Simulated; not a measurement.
# Charge state +1 of In_Ga in Ga2O3 (R-3c), part 2 of 2

One charge state (+1) of a substitutional impurity in Ga2O3 (R-3c), run in a cell of 80 host atoms with 1 Ga taken out and 1 In put in.

Plane-wave PAW DFT, PBEsol; relaxation and single points of a defect supercell at fixed charge in a uniform background.

So far: The structure; Relaxing the atoms, PBEsol.

### Step 3. Single point

Level of this step: plane-wave PAW DFT, PBEsol; single point of a charged defect supercell on the structure relaxed with PBEsol.

Defect states can disperse in a cell of this size, so the energy is taken again at a 2×2×2 shifted mesh, on the relaxed structure. This run also reports how far each state near the gap is spread, and the spin density at the nuclei.

The sampling is now a 2×2×2 shifted mesh.

Input file qp1_M1.point/input.yaml:

```yaml
crystal:
  checkpoint: "../qp1_M1.relax_smeared.run"
  host: checkpoint
total_charge: 1
basis:
  ecutwfc: 420
  xc_grid: 2
hamiltonian:
  xc: pbesol
kpoints:
  mp_grid: { grid: [2, 2, 2], shift: [0.5, 0.5, 0.5] }
magnetization:
  spin_polarized: true
  initial_magnetization: 1
  spin_locking: { lock_magnetization: hard }
scf:
  occupations: { method: fermi_dirac, width: 0.01 }
  max_iter: 80
output:
  forces: true
  eigenvalues: true
  charged_corrections:
    epsilon: [4.48, 4.48, 4.35]
    static_epsilon: [13.06, 13.06, 18.86]
    defect_position: [0.572144, 0.572144, 0.572144]
  eigenstates: { localisation: true }
  populations: true
  efg: {}
checkpoint:
  read: "../qp1_M1.relax_smeared.run"
  write: "../qp1_M1.point.run"
  compress: false
  write_wavefunctions: false
  write_every: 100000
```

The run is started by

```bash
$ dft run input.yaml --threads 8 --pin off --max-ram 22609MiB --backend cpu --events-out ev --progress --plain --runs-dir out
```

Numbers of over 12 decimals in the logs are rounded to 6 here.

Output:

```text
[...]
crystal.checkpoint: the structure is that of <dir>, a `relax` run, at its step 5: its result, under pbesol at a charge of 1 e; 80 atoms read, 0 with a starting moment; crystal.structure_sha256 for this input is
In: output.efg is read without spin–orbit coupling, which moves field gradients at and beside such atoms by some per cent and up to a factor of two; PAW files take it under magnetization.noncollinear and magnetization.spin_orbit
[...]
Crystal: 80 atoms, lattice volume = 776.554 Å³
Basis set: ecut = 420 eV, 15215 PW (Γ), exchange–correlation on 144×144×144 points (8 copies of the dense FFT grid, shifted against one another)
Bands: 432, of which v1, the nominal top of the filled ones, is band 352 counted from 1 (351 counted from 0)
Symmetry: 1 space group operations
[...]
k-points: 4 of 8 (time reversal used)
[...]
Stability of the state it starts from, as read at its close in the collinear treatment: not read negative (Ritz values of 1 − χ₀K, real part plus size of imaginary part, from 0.90 to 1.1, by its mixing steps under no symmetry); [...]
Starting moments: Σ|m| = 1 μB on 80 of 80 sites; this step starts from the density that it was given
[...]
iter 1 solved again at ethr=8.95e-6 eV; its pass at ethr=3.10e-3 eV (dr2=6.29e-2 eV) is discarded
[...]
SCF iter  14: F=-148524.065416 eV  HF=-148524.065416 eV  |F-HF|=9.34e-9  |Δ(HF+E_count)|=   1.95e-9  Δρ=7.65e-7 (↑3.59e-7 ↓7.65e-7)  dr2=1.31e-8  dr2_m=6.68e-10  M=1.000 μB ∫|m|=1.116 μB  ethr=4.77e-12  ⟨swp⟩=2.1  Hψ=6344  notcnv=0
SCF 1 converged in 14 iterations: F = -148524.065416 eV  dr2 = 1.31e-8
[...]
SCF converged after 14 iterations
[...]
Magnetization: 1.0000 μB (352.0000 up, 351.0000 down)
Absolute magnetization: 1.1155 μB (∫|ρ↑−ρ↓|, with the PAW one-centre terms)
[...]
Per-site moments (μB) at R_I (Å): [(0.000269876, 0.796960), (0.000193294, 0.793619), (-3.8101778624950654e-5, 0.793585), [... 77 left out ...]
Free energy (F): -148524.065416 eV
[...]
Internal energy: -148524.057687 eV  (E = F + TS)
E sigma→0 (E₀):  -148524.061552 eV
Entropy (-TS):   -0.007729 eV (-0.097 meV/atom)
Fermi energy:    9.047977 (↑ 10.644783, ↓ 9.047704) eV
[...]
--- Forces (eV/Å), atoms counted from 1 ---
  atom   1  Ga    -0.00164726    -0.00212802     0.03807921
  atom   2  Ga     0.00001988    -0.00109410    -0.01313225
  [... 8 atoms left out ...]
  atom  11  Ga     0.00244753     0.07172782    -0.02535567
  [... 9 atoms left out ...]
  atom  21  Ga     0.05989714    -0.03694287    -0.02442836
  [... 13 atoms left out ...]
  atom  35  O     -0.04034903     0.02091250    -0.03104764
  [... 3 atoms left out ...]
  atom  39  O      0.00304174    -0.00432218    -0.01221977
  [... 17 atoms left out ...]
  atom  57  O     -0.00044743    -0.04267503    -0.03357057
  [... 2 atoms left out ...]
  atom  60  O      0.00202028     0.00352857    -0.00920290
  [... 5 atoms left out ...]
  atom  66  O      0.03551421     0.02432999    -0.03060006
  [... 1 atom left out ...]
  atom  68  O     -0.00772733     0.00336150    -0.00899804
  [... 4 atoms left out ...]
  atom  73  In     0.00083476    -0.00216349    -0.01432988
  atom  74  Ga    -0.00153443    -0.00366818    -0.07102574
  [... 6 atoms left out ...]
  max |Σ_I F_I| component: 3.62e-6 eV/Å
--- PAW observables at the nuclei: V_zz in 10²¹ V/m², potentials from the cell's mean, atoms counted from 1 ---
  [... 20 lines on atoms farther from the defect left out ...]
  atom  11  Ga V_zz =    +2.429693   η = 0.8289   by run symmetry: allowed
            electrostatic potential = -4134.758131 V   contact ρ = 187012.989125 e/Å³   contact ρ_s (e/Å³): all electrons -0.129045, valence -0.126205
  [... 18 lines on atoms farther from the defect left out ...]
  atom  21  Ga V_zz =    +2.429565   η = 0.8231   by run symmetry: allowed
[...]
atom  35  O  V_zz =    -4.607632   η = 0.2951   by run symmetry: allowed
[...]
atom  39  O  V_zz =    -4.322089   η = 0.7554   by run symmetry: allowed
[...]
atom  57  O  V_zz =    -4.608509   η = 0.2958   by run symmetry: allowed
[...]
atom  60  O  V_zz =    -4.333658   η = 0.7569   by run symmetry: allowed
[...]
atom  66  O  V_zz =    -4.608959   η = 0.2951   by run symmetry: allowed
[...]
atom  68  O  V_zz =    -4.341593   η = 0.7531   by run symmetry: allowed
[...]
atom  73  In V_zz =    +5.696291   η = 0.0082   by run symmetry: allowed
[...]
atom  74  Ga V_zz =    +4.131321   η = 0.0009   by run symmetry: allowed
[...]
F Makov-Payne    = n/a  (the rows are of the electrons' constant alone; dft place-levels tells what screens the charge)
[...]
--- Band table (eV; the first three rows and the last of 8) ---
[...]
[... further k-points left out ...]
--- Löwdin populations: 80 sites ---
  site symbol       q [e]    m [muB]
     0     Ga     12.0066    -0.0019
     1     Ga     11.9976    -0.0015
  [... 8 atoms left out ...]
    10     Ga     12.0055    -0.0034
  [... 9 atoms left out ...]
    20     Ga     12.0055    -0.0034
  [... 13 atoms left out ...]
    34      O      6.6219     0.0567
  [... 3 atoms left out ...]
    38      O      6.6108     0.0704
  [... 17 atoms left out ...]
    56      O      6.6219     0.0568
  [... 2 atoms left out ...]
    59      O      6.6112     0.0692
  [... 5 atoms left out ...]
    65      O      6.6216     0.0578
  [... 1 atom left out ...]
    67      O      6.6113     0.0691
  [... 4 atoms left out ...]
    72     In     11.7653    -0.0032
    73     Ga     12.0065    -0.0035
  [... 6 atoms left out ...]
  spilling = 0.002998 (of n_electrons = 703.000000)
```

It took 4.1 min on 8 threads of Arm Neoverse V2, shared host; peak memory 11 GiB.

Under PBEsol at a 2×2×2 shifted mesh the largest force component on this structure is 0.08 eV/Å.

From eigenstates.tsv, first k-point; energies on the run's zero. The participation number counts the atoms that a state is spread over, of 80; bands count from 0.

```csv
spin,band,energy (eV),occupation,participation,largest share on,share
down,346,8.910,1.00,34.5,O46,0.06
down,347,8.923,1.00,34.9,O38,0.05
down,348,8.935,1.00,33.9,O56,0.07
down,349,8.936,1.00,47.0,O8,0.03
down,350,9.021,0.93,24.7,O57,0.07
down,351,9.053,0.37,23.5,O39,0.08
down,352,12.292,0.00,79.4,In73,0.02
down,353,14.118,0.00,78.9,In73,0.02
down,354,15.211,0.00,24.9,In73,0.15
down,355,15.226,0.00,67.9,Ga21,0.03
down,356,15.271,0.00,68.8,Ga13,0.02
up,346,8.867,1.00,32.7,O17,0.07
up,347,8.895,1.00,35.1,O38,0.06
up,348,8.906,1.00,46.4,O59,0.03
up,349,8.907,1.00,39.4,O56,0.05
up,350,8.926,1.00,37.5,O66,0.05
up,351,8.948,1.00,29.2,O68,0.06
up,352,12.278,0.00,79.4,In73,0.02
up,353,14.099,0.00,78.6,In73,0.02
up,354,15.178,0.00,20.5,In73,0.17
up,355,15.213,0.00,67.7,Ga21,0.03
up,356,15.261,0.00,68.8,Ga41,0.02
```

Valence electrons by atom (Löwdin), nearest atoms first, with the excess over far atoms of the same element, which can also hold differences between inequivalent host sites (the log counts sites from 0):

```csv
atom,distance from the centre (Å),electrons,excess
In73,0.06,11.765,-
O57,2.08,6.622,0.017
O35,2.08,6.622,0.017
O66,2.09,6.622,0.017
O39,2.15,6.611,0.006
O60,2.16,6.611,0.006
O68,2.16,6.611,0.006
Ga74,2.89,12.006,0.008
```

The largest moments in the atoms' spheres: O39 0.06, O60 0.06, O68 0.06, O66 0.05, O57 0.05, O35 0.05 μB.

Contact couplings A = (2/3) μ0 ge μB gN μN ρs / (2S h), for each element's most abundant magnetic isotope:

```csv
atom,isotope,distance from the centre (Å),contact spin density (e/Å³),A (MHz)
In73,115In,0.06,-1.02,-149.3
Ga4,69Ga,6.00,-0.253,-40.3
Ga41,69Ga,3.02,-0.129,-20.6
Ga11,69Ga,3.00,-0.129,-20.6
Ga21,69Ga,3.01,-0.128,-20.4
Ga42,69Ga,3.68,-0.118,-18.8
Ga12,69Ga,3.67,-0.117,-18.7
Ga22,69Ga,3.68,-0.117,-18.7
Ga74,69Ga,2.89,-0.116,-18.5
Ga32,69Ga,3.67,-0.113,-18.0
```

From the caveats of place-levels on the PBEsol run of this state at a 2×2×2 shifted mesh, each cut to its opening words:

- charge +1 (1 μB): it parts from the run at its places by a charge that spreads by about 2.5 Å along one vector (1.4 Å or more is wide), by its potential at epsilon [4.48, 4.48, [...]
- charge +1 (1 μB): a band-filling correction moves a carrier to the host's band edge, which changes its energy by -0.157 eV

### Step 4. Outcome

```yaml
charge: +1
total_moment: 1.00 μB, locked in the input
energy_gained_in_the_first_finished_relaxation_of_this_state_as_set_up: 2.60 eV, from the randomly displaced start
largest_displacement_from_the_ideal_sites: 0.15 Å
neighbours_of_in73: O 2.06, O 2.06, O 2.06, O 2.20, O 2.20, O 2.20 Å
move_of_in73_off_its_site: 0.06 Å
states_at_the_filling_edge: filled in part
largest_moment_in_an_atom_s_sphere: 0.06 μB on O39; 2 others come within a tenth of that
```

**Reading.** At charge +1 the cell relaxes by 2.60 eV from its start (a figure that depends in part on that start) in its first finished relaxation; after the last one (PBEsol) atoms stand up to 0.15 Å from the ideal sites. place-levels (PBEsol) holds charge +1 at 1 μB, and puts (+1/0) at 0.00 eV (with band filling) above the valence top, with a gap of 2.70 eV. The energy fell by 2.604 eV from the randomly displaced start; against the sites as typed, O57 ends farthest off, by 0.15 Å, once the mean shift is taken out. Against a neutral run at the same places, place-levels reads the difference in charge as wide (2.49 Å where it is widest against the cell, wide from 1.43 Å); the carrier so read can be that of either run. Under PBEsol at a 2×2×2 shifted mesh, some levels at the filling edge are filled in part, under a smearing of 0.01 eV. Under PBEsol at a 2×2×2 shifted mesh, the place-levels run that reads this state adds a band-filling term of -0.16 eV, which it does where it finds carriers beyond a band edge of the host. Under PBEsol the spin or a carrier reads as spread out; as far as it is, those hyperfine couplings shrink as the cell grows and aren't those of a centre alone. Fixed occupations did not converge here, and a width of 0.01 eV did. Limits: PBEsol makes the gap too small and tends to spread out bound carriers; spin–orbit coupling, which can matter with heavy atoms, is left out.

[Logs are printed without paths, hosts, clocks, repeated set-up lines and the standing remarks that a program may print on its own settings, such as how far it seeks lower states.]

[Hosts, paths, dates, database ids (printed as entryN), source tags and the programs' standing remarks are cut or masked in the printed files.]

[A defect's name tells the site on which it was built; relaxed atoms can leave that site.]

[For some hosts the program warned that the k-mesh of the response run may be too coarse for force constants and the static dielectric constant; such warnings are not shown here.]
